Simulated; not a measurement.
**Ga_C (−1) in a 128-atom cell of C (Fd-3m)**

How does the lattice of C (Fd-3m) respond to Ga_C at charge −1, and which states lie at the filling edge? The model is a cell of 128 host atoms with 1 C taken out and 1 Ga put in.

Program: an electronic-structure code. Level of theory: plane-wave PAW DFT, PBEsol; relaxation and single points of a defect supercell at fixed charge in a uniform background. Results are calculated unless marked as measured.

**1. The starting structure**

The cell holds 128 atoms: 127 C and 1 Ga. Cell: a = 10.052 Å, b = 10.052 Å, c = 10.052 Å, α = 60.0°, β = 60.0°, γ = 60.0°. It derives from C (space group Fd-3m). Nearest the centre at fractional (0.500, 0.500, 0.500): Ga85 at 0.00 Å, C86 at 1.54 Å, C54 at 1.54 Å, C78 at 1.54 Å, C84 at 1.54 Å, C53 at 2.51 Å, C55 at 2.51 Å, C83 at 2.51 Å. The cell carries charge −1.

Known beforehand: the electronic dielectric constant, 5.87, and the static one, 5.87, from a response run on this crystal (DFPT, PBEsol) at that run's own cell.

The cell's shortest repeat is 10.1 Å.

**2. Relaxing the atoms, PBEsol**

Each atom starts 0.05 Å or so off its site in a random direction: a symmetric start keeps its symmetry, and would miss off-centre moves and Jahn–Teller distortions. Forces are taken at one point at (¼, ¼, ¼). The cell holds 1 electron more than the neutral one, with a uniform background that keeps it neutral on the whole.

The input, qm1.relax/input.yaml:

```yaml
crystal:
  lattice:
    - [0.0, 7.10752372, 7.10752372]
    - [7.10752372, 0.0, 7.10752372]
    - [7.10752372, 7.10752372, 0.0]
  atoms:
    - { symbol: C, position: [0.0, 0.0, 0.0] }
    - { symbol: C, position: [0.0625, 0.0625, 0.0625] }
[... 19 atom lines left out ...]
    - { symbol: C, position: [0.0625, 0.5625, 0.5625] }
[... 1 atom line left out ...]
    - { symbol: C, position: [0.0625, 0.5625, 0.8125] }
[... 21 atom lines left out ...]
    - { symbol: C, position: [0.3125, 0.3125, 0.5625] }
    - { symbol: C, position: [0.25, 0.25, 0.75] }
    - { symbol: C, position: [0.3125, 0.3125, 0.8125] }
[... 3 atom lines left out ...]
    - { symbol: C, position: [0.3125, 0.5625, 0.3125] }
    - { symbol: C, position: [0.25, 0.5, 0.5] }
    - { symbol: C, position: [0.3125, 0.5625, 0.5625] }
    - { symbol: C, position: [0.25, 0.5, 0.75] }
    - { symbol: C, position: [0.3125, 0.5625, 0.8125] }
[... 2 atom lines left out ...]
    - { symbol: C, position: [0.25, 0.75, 0.25] }
    - { symbol: C, position: [0.3125, 0.8125, 0.3125] }
    - { symbol: C, position: [0.25, 0.75, 0.5] }
    - { symbol: C, position: [0.3125, 0.8125, 0.5625] }
    - { symbol: C, position: [0.25, 0.75, 0.75] }
[... 6 atom lines left out ...]
    - { symbol: C, position: [0.5625, 0.0625, 0.5625] }
[... 1 atom line left out ...]
    - { symbol: C, position: [0.5625, 0.0625, 0.8125] }
[... 3 atom lines left out ...]
    - { symbol: C, position: [0.5625, 0.3125, 0.3125] }
    - { symbol: C, position: [0.5, 0.25, 0.5] }
    - { symbol: C, position: [0.5625, 0.3125, 0.5625] }
    - { symbol: C, position: [0.5, 0.25, 0.75] }
    - { symbol: C, position: [0.5625, 0.3125, 0.8125] }
[... 1 atom line left out ...]
    - { symbol: C, position: [0.5625, 0.5625, 0.0625] }
    - { symbol: C, position: [0.5, 0.5, 0.25] }
    - { symbol: C, position: [0.5625, 0.5625, 0.3125] }
    - { symbol: Ga, position: [0.5, 0.5, 0.5] }
    - { symbol: C, position: [0.5625, 0.5625, 0.5625] }
    - { symbol: C, position: [0.5, 0.5, 0.75] }
    - { symbol: C, position: [0.5625, 0.5625, 0.8125] }
[... 1 atom line left out ...]
    - { symbol: C, position: [0.5625, 0.8125, 0.0625] }
    - { symbol: C, position: [0.5, 0.75, 0.25] }
    - { symbol: C, position: [0.5625, 0.8125, 0.3125] }
    - { symbol: C, position: [0.5, 0.75, 0.5] }
    - { symbol: C, position: [0.5625, 0.8125, 0.5625] }
[... 7 atom lines left out ...]
    - { symbol: C, position: [0.8125, 0.0625, 0.5625] }
[... 4 atom lines left out ...]
    - { symbol: C, position: [0.75, 0.25, 0.25] }
    - { symbol: C, position: [0.8125, 0.3125, 0.3125] }
    - { symbol: C, position: [0.75, 0.25, 0.5] }
    - { symbol: C, position: [0.8125, 0.3125, 0.5625] }
    - { symbol: C, position: [0.75, 0.25, 0.75] }
[... 2 atom lines left out ...]
    - { symbol: C, position: [0.8125, 0.5625, 0.0625] }
    - { symbol: C, position: [0.75, 0.5, 0.25] }
    - { symbol: C, position: [0.8125, 0.5625, 0.3125] }
    - { symbol: C, position: [0.75, 0.5, 0.5] }
[... 5 atom lines left out ...]
    - { symbol: C, position: [0.75, 0.75, 0.25] }
[... 4 atom lines left out ...]
    - { symbol: C, position: [0.8125, 0.8125, 0.8125] }
  host:
    repeats: [4, 4, 4]
    atoms:
      - { symbol: C, position: [0.0, 0.0, 0.0] }
      - { symbol: C, position: [0.25, 0.25, 0.25] }
total_charge: -1
basis:
  ecutwfc: 420
  xc_grid: 2
hamiltonian:
  xc: pbesol
  pseudopotentials: { kind: paw, paw: { folder: soft_1 }, xc_functional: pbe }
kpoints:
  mp_grid: { grid: [1, 1, 1], shift: [0.25, 0.25, 0.25] }
scf:
  occupations: { method: fixed }
  max_iter: 80
output:
  forces: true
  charged_corrections:
    epsilon: 5.87
    static_epsilon: 5.87
    defect_position: [0.5, 0.5, 0.5]
relax:
  f_tol: 0.02
  max_steps: 80
  random_displacement: { amplitude: 0.05, seed: 3442 }
checkpoint:
  write: "../qm1.relax.run"
  compress: false
  write_wavefunctions: true
  write_every: 100000
```

Command:

```sh
$ dft run input.yaml --threads 4 --pin off --max-ram 7536MiB --backend cpu --events-out ev --progress --plain --runs-dir out
```

Numbers of over 12 decimals in the logs are rounded to 6 here.

Output:

```text
[... repeated set-up lines and file paths are left out, and long positions are rounded to six places ...]
Engine: dft, aarch64-unknown-linux-gnu
Pseudopotentials: kind: paw
Pseudopotential: C, paw, valence charge 4, recommended cutoff 420 eV (normal), soft_1/C.paw
Pseudopotential: Ga, paw, valence charge 13, recommended cutoff 420 eV (normal), soft_1/Ga.paw
Functional definition: PBEsol
  exchange = pbesol_x
  correlation = pbesol_c
Crystal: 128 atoms, lattice volume = 718.100 Å³
Basis set: ecut = 420 eV, 14163 PW (Γ), exchange–correlation on 144×144×144 points (8 copies of the dense FFT grid, shifted against one another)
Bands: 389, of which v1, the nominal top of the filled ones, is band 261 counted from 1 (260 counted from 0)
Symmetry: 1 space group operations
k-points: 1
Non-local potential: C, projectors of the file, l = 0: 2, l = 1: 2, l = 2: 1
Non-local potential: Ga, projectors of the file, l = 0: 2, l = 1: 2, l = 2: 3, l = 3: 1
PAW form: soft (Blöchl's): semilocal exchange-correlation on the pseudo side does not see the compensation charge
PAW frozen core: C, regenerated for the run's functional, and the local potential with it (the file was generated under x = pbe(κ = 0.804, μ = 0.219515), c = pbe(β = 0.066725))
PAW frozen core: Ga, regenerated for the run's functional, and the local potential with it (the file was generated under x = pbe(κ = 0.804, μ = 0.219515), c = pbe(β = 0.066725))
PAW one-centre angular grid: C, 110 points (default); XC on 64 Gauss nodes
PAW one-centre angular grid: Ga, 590 points (default); XC on 64 Gauss nodes
Initial density: superposition of atomic densities (chi_scale 0.1, normalization cell, long waves kept (reshape's long-wave potential 0.34 eV rms))
Initial wavefunctions: pseudopotential atomic-orbital guess
Functional: x = pbesol(κ = 0.804, μ = 0.123457), c = pbesol(β = 0.046)
SCF iter   1: F=—  HF=-35072.761762 eV  |F-HF|=—  |Δ(HF+E_count)|=         —  Δρ=1.45e-1  dr2=1.27e2  ethr=3.10e-3  ⟨swp⟩=4.0  Hψ=1320  notcnv=0  defer=119
preconditioner: auto → Resta (q_TF=auto, 2.587 Å⁻¹)  ε∞=4.3  [insulator: Δε(μ)=4.525 eV  Ē_g=17.437 eV  n_scr=180 (ndim 8)  ℏωp=31.7 eV  f_vac=0.000  ε∞_Penn≈4.3]
SCF iter   2: F=—  HF=-35039.755455 eV  |F-HF|=—  |Δ(HF+E_count)|=    3.30e1  Δρ=7.70e-2  dr2=3.30e1  ethr=3.10e-3  ⟨swp⟩=3.0  Hψ=670  notcnv=0  defer=124
SCF iter   3: F=—  HF=-35027.968650 eV  |F-HF|=—  |Δ(HF+E_count)|=    1.18e1  Δρ=1.51e-2  dr2=1.35e0  ethr=3.10e-3  ⟨swp⟩=3.0  Hψ=544  notcnv=0  defer=123
SCF iter   4: F=—  HF=-35027.402368 eV  |F-HF|=—  |Δ(HF+E_count)|=   5.66e-1  Δρ=6.95e-3  dr2=1.75e-1  ethr=2.59e-4  ⟨swp⟩=3.0  Hψ=852  notcnv=0  defer=121
SCF iter   5: F=—  HF=-35027.353718 eV  |F-HF|=—  |Δ(HF+E_count)|=   4.87e-2  Δρ=2.19e-3  dr2=1.47e-2  ethr=3.35e-5  ⟨swp⟩=2.0  Hψ=514  notcnv=0  defer=126
SCF iter   6: F=—  HF=-35027.367061 eV  |F-HF|=—  |Δ(HF+E_count)|=   1.33e-2  Δρ=5.80e-4  dr2=1.19e-3  ethr=2.82e-6  ⟨swp⟩=2.0  Hψ=506  notcnv=0  defer=126
SCF iter   7: F=—  HF=-35027.367200 eV  |F-HF|=—  |Δ(HF+E_count)|=   1.39e-4  Δρ=9.77e-5  dr2=3.98e-5  ethr=2.28e-7  ⟨swp⟩=2.0  Hψ=650  notcnv=0  defer=121
SCF iter   8: F=-35027.367224 eV  HF=-35027.367222 eV  |F-HF|=2.05e-6  |Δ(HF+E_count)|=   2.26e-5  Δρ=2.52e-5  dr2=1.69e-6  ethr=1.92e-9  ⟨swp⟩=5.0  Hψ=1135  notcnv=0
SCF 1 converged in 8 iterations: F = -35027.367224 eV  dr2 = 1.69e-6
  greatest PAW one-centre occupation: 1.001 electrons in one spin orbital (limit 2), on the Ga atom at site 84 (counted from 0), in its partial waves of l = 2
relax step   1: F+E_penalty+E_count = -35027.36722424 eV  Δ(F+E_penalty+E_count) = +0.000e0 eV  max|allowed force component| = 1.648e1 eV/Å  Δτ_max = 0.0000 Å  (8 SCF iters, dr2 threshold 1.00e-5 eV, accepted)
[... the SCF cycles and remarks between the steps are left out from here to the last step ...]
relax step   2: F+E_penalty+E_count = -35040.18869860 eV  Δ(F+E_penalty+E_count) = -1.282e1 eV  max|allowed force component| = 6.045e0 eV/Å  Δτ_max = 0.1561 Å  (6 SCF iters, dr2 threshold 1.00e-4 eV, accepted)
relax step   3: F+E_penalty+E_count = -35042.99683245 eV  Δ(F+E_penalty+E_count) = -2.808e0 eV  max|allowed force component| = 3.595e-1 eV/Å  Δτ_max = 0.1173 Å  (6 SCF iters, dr2 threshold 1.00e-4 eV, accepted)
relax step   4: F+E_penalty+E_count = -35043.00863486 eV  Δ(F+E_penalty+E_count) = -1.180e-2 eV  max|allowed force component| = 9.037e-2 eV/Å  Δτ_max = 0.0121 Å  (5 SCF iters, dr2 threshold 8.08e-6 eV, accepted)
relax step   5: F+E_penalty+E_count = -35043.01164513 eV  Δ(F+E_penalty+E_count) = -3.010e-3 eV  max|allowed force component| = 5.017e-2 eV/Å  Δτ_max = 0.0036 Å  (4 SCF iters, dr2 threshold 5.10e-7 eV, accepted)
SCF iter   1: F=—  HF=-35043.013263 eV  |F-HF|=—  |Δ(HF+E_count)|=         —  Δρ=1.76e-4  dr2=1.34e-4  ethr=3.37e-7  ⟨swp⟩=4.0  Hψ=736  notcnv=0  defer=126
SCF iter   2: F=—  HF=-35043.013235 eV  |F-HF|=—  |Δ(HF+E_count)|=   2.84e-5  Δρ=8.78e-5  dr2=2.92e-5  ethr=2.57e-8  ⟨swp⟩=2.0  Hψ=446  notcnv=0  defer=119
SCF iter   3: F=—  HF=-35043.012519 eV  |F-HF|=—  |Δ(HF+E_count)|=   7.16e-4  Δρ=1.11e-5  dr2=5.28e-7  ethr=5.58e-9  ⟨swp⟩=2.0  Hψ=472  notcnv=0  defer=119
SCF iter   4: F=-35043.012518 eV  HF=-35043.012519 eV  |F-HF|=7.85e-8  |Δ(HF+E_count)|=   1.63e-7  Δρ=3.12e-6  dr2=3.99e-8  ethr=1.92e-11  ⟨swp⟩=5.0  Hψ=1135  notcnv=0
SCF 6 converged in 4 iterations: F = -35043.012518 eV  dr2 = 3.99e-8
relax step   6: F+E_penalty+E_count = -35043.01251847 eV  Δ(F+E_penalty+E_count) = -8.733e-4 eV  max|allowed force component| = 1.292e-2 eV/Å  Δτ_max = 0.0017 Å  (4 SCF iters, accepted)
NSCF: frozen V_eff on 1 k-points
the band table was solved once a step of the walk had ended and its energy, with any forces and stress, was formed, with the checks that follow a solve (1836 applications of the Hamiltonian). They found nothing against the state; [...]
SCF converged after 4 iterations
Free energy (F): -35043.012518 eV
Harris-Foulkes:  -35043.012519 eV  (|F-HF|=7.85e-8)
Internal energy: -35043.012518 eV  (E = F + TS)
E sigma→0 (E₀):  -35043.012518 eV
Fermi energy:    14.345724 eV
--- Per-component energies (eV) ---
  E_band       = 2392.755889
  E_kinetic    = 11634.479985
  E_local      = -8333.338162  (includes V_loc(G=0)·N_el)
  E_nonlocal   = 2832.718921
  E_hartree    = 2612.309045
  E_xc         = -6118.607596
  E_vxc        = -7560.231523  (∫ρ·V_xc dr)
  E_paw        = -14160.024289  (= ΣΔE_a)
  E_vpaw       = -1405.485027  (= ΣTr[D̂ρ^β])
  E_aug_tail   = 0.002377  (compensation charges beyond the density's cutoff)
  E_ewald      = -23514.095540
  E_core_change = 3.542741  (= ΣΔE_core)
  E_smearing   = -0.000000  (= −TS)
  E_closure    = 0.000000  (closes the sum)
  E_deformation_potential = -22.058377  (in the stress; not in F)
  Σ components = -35043.012518   (vs F -35043.012518, Δ=0.00e0)
--- Forces (eV/Å), atoms counted from 1 ---
  atom   1  C     -0.00243988     0.00012819    -0.00040525
  atom   2  C      0.00270376     0.00023144     0.00036474
  [... 50 atoms left out ...]
  atom  53  C     -0.00465901    -0.00324762    -0.00029170
  atom  54  C      0.00423716     0.00573615     0.00131847
  atom  55  C     -0.00340792    -0.00010285    -0.00208320
  [... 5 atoms left out ...]
  atom  61  C     -0.00351726    -0.00209141    -0.00151056
  [... 16 atoms left out ...]
  atom  78  C      0.00949966    -0.00162629     0.00603742
  atom  79  C     -0.00469040    -0.00131705    -0.00117208
  [... 4 atoms left out ...]
  atom  84  C      0.01291910     0.00534757    -0.00103144
  atom  85  Ga    -0.00676626    -0.00318598    -0.00204816
  atom  86  C      0.00752976     0.00142734    -0.00061299
  atom  87  C     -0.00328712    -0.00100622    -0.00186786
  [... 41 atoms left out ...]
  max |Σ_I F_I| component: 7.77e-5 eV/Å
--- Charged-cell corrections in eV (Makov–Payne, q = -1.000 e, ε = 5.870) ---
  F (periodic)     = -35043.012518  (uncorrected; the corrections below are reported, never added to it)
  E_corr1          = +0.395605  (monopole, q²α_M/2εL)
  F Makov-Payne    = -35042.616914  (F + E_corr1; no measured alignment; for a localised charge, not one spread in a band: unchecked)
  no potential alignment in this run, which stands beside a crystal: run the host's input off dft write-host-input, and read the two finished runs by dft place-levels (neither reads a slab, a wire or a sheet, whose cell leaves a vacuum)
--- Band table (eV) ---
  k-point 0: bands = ["-7.9438", "-7.0775", "-6.5292", "-6.5291", [... 381 left out ...] "24.5936", "24.6200", "24.6405", "24.6761"]
--- Relaxed structure (6 steps of the walk, 6 accepted, 0 SCFs on fresh bases) ---
  F+E_penalty+E_count = -35043.01251847 eV   max|allowed force component| = 1.292e-2 eV/Å
  atoms:
    - { symbol: C, position: [0.000279, -0.000353, 0.000110] }
    - { symbol: C, position: [0.062846, 0.062205, 0.062671] }
    [... 50 atoms left out ...]
    - { symbol: C, position: [0.244291, 0.501230, 0.501697] }
    - { symbol: C, position: [0.283935, 0.571845, 0.572289] }
    - { symbol: C, position: [0.244003, 0.501271, 0.753128] }
    [... 5 atoms left out ...]
    - { symbol: C, position: [0.244004, 0.752676, 0.501728] }
    [... 16 atoms left out ...]
    - { symbol: C, position: [0.572483, 0.283276, 0.572304] }
    - { symbol: C, position: [0.501895, 0.243369, 0.753141] }
    [... 4 atoms left out ...]
    - { symbol: C, position: [0.572488, 0.571833, 0.283740] }
    - { symbol: Ga, position: [0.500331, 0.499689, 0.500157] }
    - { symbol: C, position: [0.572543, 0.571890, 0.572349] }
    - { symbol: C, position: [0.501917, 0.501283, 0.752914] }
    [... 41 atoms left out ...]
```

Elapsed: 98 s, on 4 threads of Arm Neoverse V1, shared host; peak memory 1.9 GiB; 6.1 min of CPU time.

Step by step:

| step | energy less that of the first step (eV) | largest force component (eV/Å) |
| --- | --- | --- |
| 1 | 0.0000 | 16.4789 |
| 2 | -12.8215 | 6.0453 |
| 3 | -15.6296 | 0.3595 |
| 4 | -15.6414 | 0.0904 |
| 5 | -15.6444 | 0.0502 |
| 6 | -15.6453 | 0.0129 |

The atoms that moved most (Å, from the sites as typed, ahead of the random displacement, the mean shift of all atoms taken out):

| atom | dx | dy | dz | length |
| --- | --- | --- | --- | --- |
| C86 | 0.138 | 0.138 | 0.138 | 0.239 |
| C84 | -0.137 | -0.137 | 0.137 | 0.237 |
| C78 | -0.137 | 0.137 | -0.137 | 0.237 |
| C54 | 0.137 | -0.137 | -0.137 | 0.237 |
| C79 | -0.024 | 0.033 | -0.034 | 0.052 |
| C61 | 0.033 | -0.034 | -0.024 | 0.052 |
| C55 | 0.033 | -0.024 | -0.034 | 0.052 |
| C91 | -0.024 | -0.034 | 0.033 | 0.052 |

The largest force component ends at 0.0129 eV/Å, within the tolerance of 0.02 eV/Å. The energy fell by 15.65 eV, counted from the randomly displaced start.

Neighbours of Ga85 at the end:

| atom | distance (Å) |
| --- | --- |
| C54 | 1.776 |
| C78 | 1.776 |
| C84 | 1.776 |
| C86 | 1.778 |
| C117 | 2.557 |
| C87 | 2.557 |
| C93 | 2.557 |
| C77 | 2.558 |
| C83 | 2.558 |
| C53 | 2.558 |
| C115 | 2.560 |
| C109 | 2.560 |
| C55 | 2.560 |
| C79 | 2.560 |
| C91 | 2.560 |
| C61 | 2.560 |

(Continued in part 2 of 2.)

[Logs are printed without paths, hosts, clocks, repeated set-up lines and the standing remarks that a program may print on its own settings, such as how far it seeks lower states.]

[Hosts, paths, dates, database ids (printed as entryN), source tags and the programs' standing remarks are cut or masked in the printed files.]

[A defect's name tells the site on which it was built; relaxed atoms can leave that site.]

[For some hosts the program warned that the k-mesh of the response run may be too coarse for force constants and the static dielectric constant; such warnings are not shown here.]
